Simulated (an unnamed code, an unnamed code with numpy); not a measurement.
# Carriers in GaAs, part 2 of 2

How do electrons and holes move in GaAs? Find the band edges, their curvature and the transport coefficients against doping.

unnamed code; DFT r2SCAN, scalar-relativistic, plane waves, PAW; PAW set soft_1.

So far, gap on the ground-state mesh (eV): step 2 (a first look on a coarse mesh) 1.02; step 3 (relaxing cell and atoms, k-mesh 8×8×8, smearing width 0.02 eV) 0.970; step 8 (k-mesh 8×8×8, smearing width 0.01 eV, other band count) 0.970.

## 9. Boltzmann transport at constant relaxation time

The bands are interpolated by star functions and summed on a fine mesh. With rigid bands and one relaxation time τ, the Seebeck coefficient is free of τ and the conductivities scale with it.

This step: DFT r2SCAN, scalar-relativistic, plane waves, PAW; PAW set soft_1 (unnamed code with numpy post-processing).

Numbers from this step:

```
hole density-of-states mass at 300 K     : 1.09 m_e, all valleys
electron density-of-states mass at 300 K : 0.0606 m_e, all valleys; rough where light
gap used                                 : 0.9699 eV
```

Rigid bands, constant relaxation time; rows that the mesh does not resolve are left out; x, y and z agree. Transport, by row, the first 40 of 43 rows:

```
T (K)  doping (cm^-3, + holes)  mu - E_VBM (eV)  S x (uV/K)  sigma/tau x (1/(Ω m s))  kappa_e/tau x (W/(m K s))  S² sigma/tau x (W/(m K² s))  R_H, B along z (cm³/C)  Lorenz number (1e-8 V²/K²)  conductivity mass (m_e)  minority/majority carriers  mean S with tau ~ 1/DOS (uV/K)
  300                 -1.00e21            1.759       -31.5                  1.30e20                    9.55e14                      1.29e11                -0.00515                        2.46                    0.217                    8.00e-32                            15.1
  300                 -3.00e20             1.55       -44.8                  4.84e19                    3.41e14                      9.71e10                 -0.0179                        2.35                    0.175                    8.70e-28                           -21.4
  300                 -1.00e20            1.435       -74.7                  1.90e19                    1.39e14                      1.06e11                 -0.0579                        2.43                    0.148                    2.30e-25                            22.4
  300                 -3.00e19            1.345         -69                  7.49e18                    6.97e13                      3.57e10                  -0.207                         3.1                    0.113                    2.40e-23                            50.2
  300                  1.00e17           0.1461         734                  7.20e15                    4.39e10                       3.88e9                    77.2                        2.03                    0.391                    5.40e-14                           659.5
  300                  1.00e18           0.0863       535.9                  7.21e16                    4.39e11                      2.07e10                    7.71                        2.03                    0.391                    5.40e-16                           461.6
  300                  3.00e18           0.0573       441.8                  2.17e17                    1.32e12                      4.24e10                    2.56                        2.03                     0.39                    5.80e-17                           368.2
  300                  1.00e19           0.0242       340.1                  7.30e17                    4.40e12                      8.45e10                   0.756                        2.01                    0.386                    4.90e-18                           268.7
  300                  3.00e19          -0.0095       250.6                  2.24e18                    1.32e13                      1.41e11                   0.242                        1.96                    0.378                    4.40e-19                           186.9
  300                  1.00e20          -0.0567       157.6                  7.80e18                    4.42e13                      1.94e11                  0.0665                        1.89                    0.361                    2.10e-20                           120.5
  300                  3.00e20          -0.1266        79.5                  2.38e19                    1.48e14                      1.51e11                    0.02                        2.07                    0.355                    4.70e-22                            60.6
  300                  1.00e21          -0.2835        35.6                  7.04e19                    5.09e14                      8.92e10                 0.00547                        2.41                    0.401                    3.30e-25                            17.3
  600                 -1.00e21            1.742       -60.8                  1.26e20                    1.88e15                      4.66e11                -0.00521                        2.49                    0.224                    2.10e-16                             9.5
  600                 -3.00e20            1.537       -88.7                  4.70e19                    6.63e14                      3.70e11                 -0.0181                        2.35                     0.18                    3.80e-14                           -12.6
  600                 -1.00e20            1.409      -126.8                  1.84e19                    2.90e14                      2.95e11                  -0.059                        2.63                    0.153                    1.30e-12                            51.4
  600                 -3.00e19            1.295        -130                  7.03e18                    1.50e14                      1.19e11                  -0.215                        3.56                     0.12                    4.10e-11                            21.2
  600                 -1.00e19            1.176      -118.2                  3.05e18                    5.92e13                      4.26e10                  -0.647                        3.23                   0.0924                     1.20e-9                           -42.9
  600                 -1.00e18           0.9752      -240.9                  3.82e17                    5.21e12                      2.22e10                   -6.38                        2.27                   0.0738                     5.90e-7                          -190.9
  600                 -1.00e17           0.8441      -430.4                  3.93e16                    5.08e11                       7.28e9                   -63.7                        2.16                   0.0718                     7.50e-5                          -381.1
  600                  1.00e17           0.3528       815.6                  7.62e15                    8.61e10                       5.07e9                    64.8                        1.88                     0.37                     7.70e-5                           717.8
  600                  1.00e18           0.2336         618                  7.62e16                    7.84e11                      2.91e10                     6.5                        1.72                     0.37                     7.70e-7                           566.7
  600                  3.00e18           0.1764       523.5                  2.29e17                    2.35e12                      6.27e10                    2.16                        1.71                     0.37                     8.40e-8                           472.8
  600                  1.00e19            0.113         420                  7.63e17                    7.86e12                      1.35e11                   0.647                        1.72                    0.369                     7.40e-9                           370.4
  600                  3.00e19           0.0527       326.2                  2.30e18                    2.38e13                      2.44e11                   0.213                        1.73                    0.368                    7.70e-10                           279.1
  600                  1.00e20          -0.0212       225.2                  7.69e18                    8.16e13                      3.90e11                  0.0621                        1.77                    0.366                    5.50e-11                           184.9
  600                  3.00e20          -0.1104       138.8                  2.28e19                    2.64e14                      4.40e11                  0.0197                        1.93                     0.37                    3.30e-12                             105
  600                  1.00e21          -0.2751        71.1                  6.98e19                    9.46e14                      3.53e11                 0.00544                        2.26                    0.404                    4.10e-14                            40.2
  900                 -1.00e21            1.717         -91                  1.22e20                    2.70e15                      1.01e12                -0.00527                        2.47                    0.232                    4.30e-11                             2.6
  900                 -3.00e20             1.51      -129.9                  4.49e19                    9.87e14                      7.58e11                 -0.0185                        2.44                    0.188                     2.10e-9                             9.8
  900                 -1.00e20            1.367      -172.6                  1.74e19                    4.41e14                      5.19e11                 -0.0605                        2.81                    0.162                     3.90e-8                            28.8
  900                 -3.00e19            1.232      -195.7                  6.41e18                    2.11e14                      2.46e11                  -0.222                        3.66                    0.132                     7.50e-7                           -22.5
  900                 -1.00e19            1.112      -214.9                  2.60e18                    9.06e13                      1.20e11                  -0.685                        3.88                    0.109                     1.10e-5                           -84.7
  900                 -3.00e18           0.9917      -271.8                  8.87e17                    2.92e13                      6.55e10                   -2.28                        3.65                   0.0953                     1.70e-4                          -166.3
  900                 -1.00e18           0.8954      -349.2                  3.11e17                    1.01e13                      3.79e10                    -6.8                        3.59                   0.0907                      0.0017                          -250.1
  900                 -1.00e17           0.7225      -478.9                  3.81e16                    3.66e12                       8.74e9                   -54.6                        10.7                        -                        0.14                          -430.8
  900                  1.00e17            0.569       274.6                  1.38e16                    7.27e12                       1.04e9                   -37.7                        58.3                        -                        0.14                          -560.6
  900                  1.00e18           0.4017       652.9                  7.56e16                    2.46e12                      3.22e10                    5.74                        3.62                    0.374                      0.0019                           189.1
  900                  3.00e18           0.3164       569.3                  2.25e17                    3.93e12                      7.28e10                    2.01                        1.94                    0.376                     2.10e-4                           458.1
  900                  1.00e19            0.222         467                  7.48e17                    1.18e13                      1.63e11                   0.606                        1.75                    0.377                     1.80e-5                             414
  900                  3.00e19           0.1341         373                  2.24e18                    3.52e13                      3.12e11                   0.201                        1.74                    0.377                     2.00e-6                           325.9
```

Mean of the diagonal. Seebeck coefficient against p-type doping:

```
p-type doping (cm^-3)  300 K (μV/K)  600 K (μV/K)  900 K (μV/K)
               1.0e17           734           816           275
               1.0e18           536           618           653
               3.0e18           442           524           569
               1.0e19           340           420           467
               3.0e19           251           326           373
               1.0e20           158           225           271
               3.0e20          79.5           139           183
               1.0e21          35.6          71.1           103
```

Density of states against energy, zero at the valence-band maximum; read off at these points:

```
energy (eV)  density of states (states/eV/cell)
      -1.48                                1.35
      -1.40                                1.31
      -1.20                                1.22
      -1.00                               0.768
      -0.80                               0.605
      -0.60                               0.456
      -0.40                               0.317
      -0.20                               0.209
       0.00                               0.014
       0.20                                   0
       0.40                                   0
       0.60                                   0
       0.80                                   0
       1.00                               0.001
       1.20                             0.00200
       1.40                              0.0470
       1.60                               0.124
       1.80                               0.291
       2.00                               0.574
       2.20                               0.802
       2.40                                1.13
```

The hot, lightly doped rows show conduction by both carriers. Its onset is set by the gap, which a semilocal level does not get right.

Settings: bands on 18×18×18 points, 1247 star functions (5 a point), sums on 108×108×108; no shift of the gap.

The thermal density-of-states mass of electrons, 0.061 mₑ, differs from 0.051 mₑ from the curvature and the valley count: the sum on the mesh is rough for so light a band.

## 10. Outcome

```yaml
gap: 0.970 eV, direct
valence_band_maximum: Γ
conduction_band_minimum: Γ
electron_masses_m: 0.0512, 0.0512, 0.0512
hole_masses_along_100_from_the_top_branch_down_m: 0.341, 0.341, 0.0507
hole_masses_along_111_from_the_top_branch_down_m: 0.794, 0.794, 0.0434
seebeck_coefficient_at_300_k_p_type_1e19_cm_minus3_x_y_z: 340, 340, 340 µV/K
```

In words: GaAs has a direct gap of 0.97 eV at this level, from Γ to Γ, with conductivity masses of 0.051 mₑ (from the curvature) for electrons and 0.39 mₑ (thermal average) for holes. The conduction valley is nearly isotropic. It turns non-parabolic quickly (1.1 per eV), so the mass rises with filling. The valence top is 3-fold degenerate, so holes have several branches whose masses depend on direction. Spin–orbit coupling, left out here, would split a branch off, which lowers the hole density of states and the p-type Seebeck coefficient. At 1e20 cm⁻³ and 300 K the power factor over τ is larger for holes, by a factor of 1.8; equal relaxation times are assumed, which favours heavy bands. At low doping and high temperature, carriers excited across this gap cut the Seebeck coefficient and raise the Lorenz number. In a two-band k·p picture mₑ/m* = 1 + E_P/E_g, which gives a Kane energy of 18 eV: the mass scales with the gap, so a level that opens the gap makes the electrons heavier. Between 1e17 and 1e18 cm⁻³ the Seebeck coefficient of holes falls by 198 µV/K, the (k/e) ln 10 = 198 µV/K a decade of a non-degenerate gas. Semilocal functionals usually give gaps that are too small, and light masses that are too light along with them. Spin–orbit coupling is left out, which can shift and split bands of the heavier elements. The PAW files were made for PBE, whichever functional acts on the valence electrons.

Computed beside measured:

| quantity | measured | r2SCAN |
| --- | --- | --- |
| band gap (direct gap) (eV) | 1.418 | 0.97 (-0.45 eV) |

Measured values from arxiv:0805.2212 (2008).

Verdict: The band gap is off by -0.45 eV: a clear miss. Local and semilocal functionals usually give gaps below the measured ones. An optical gap can lie under the band gap by the exciton's binding. Zero-point and thermal motion shift the measured gap.

Wall times in the study that this comes from, which may hold more runs than are used here (unnamed code, r2SCAN, GaAs, 2 atoms, cutoff 500 eV), all on 8 threads of Intel Xeon at 2.70GHz, shared host:

| run | k-mesh | dense mesh | runs | wall time |
| --- | --- | --- | --- | --- |
| SCF | 6×6×6 | – | 1 | 1.3 s |
| cell relaxation | 8×8×8 | – | 2 | 3.1 to 6.7 s each |
| SCF, dense-mesh levels and bands, from a saved state | 8×8×8 | 18×18×18 | 1 | 4.3 s |
| SCF and states at listed k-points, from a saved state | 8×8×8 | – | 3 | 2 to 3.7 s each |

Each time is that of one step. Some steps read the files of earlier runs, which need not all be listed here.

[Launcher and loader lines and one remark on files are left out of these logs.]

[Logs are printed without paths, hosts, clocks, repeated set-up lines and the standing remarks that a program may print on its own settings, such as how far it seeks lower states.]

[Hosts, paths, dates, database ids (printed as entryN), source tags and the programs' standing remarks are cut or masked in the printed files.]
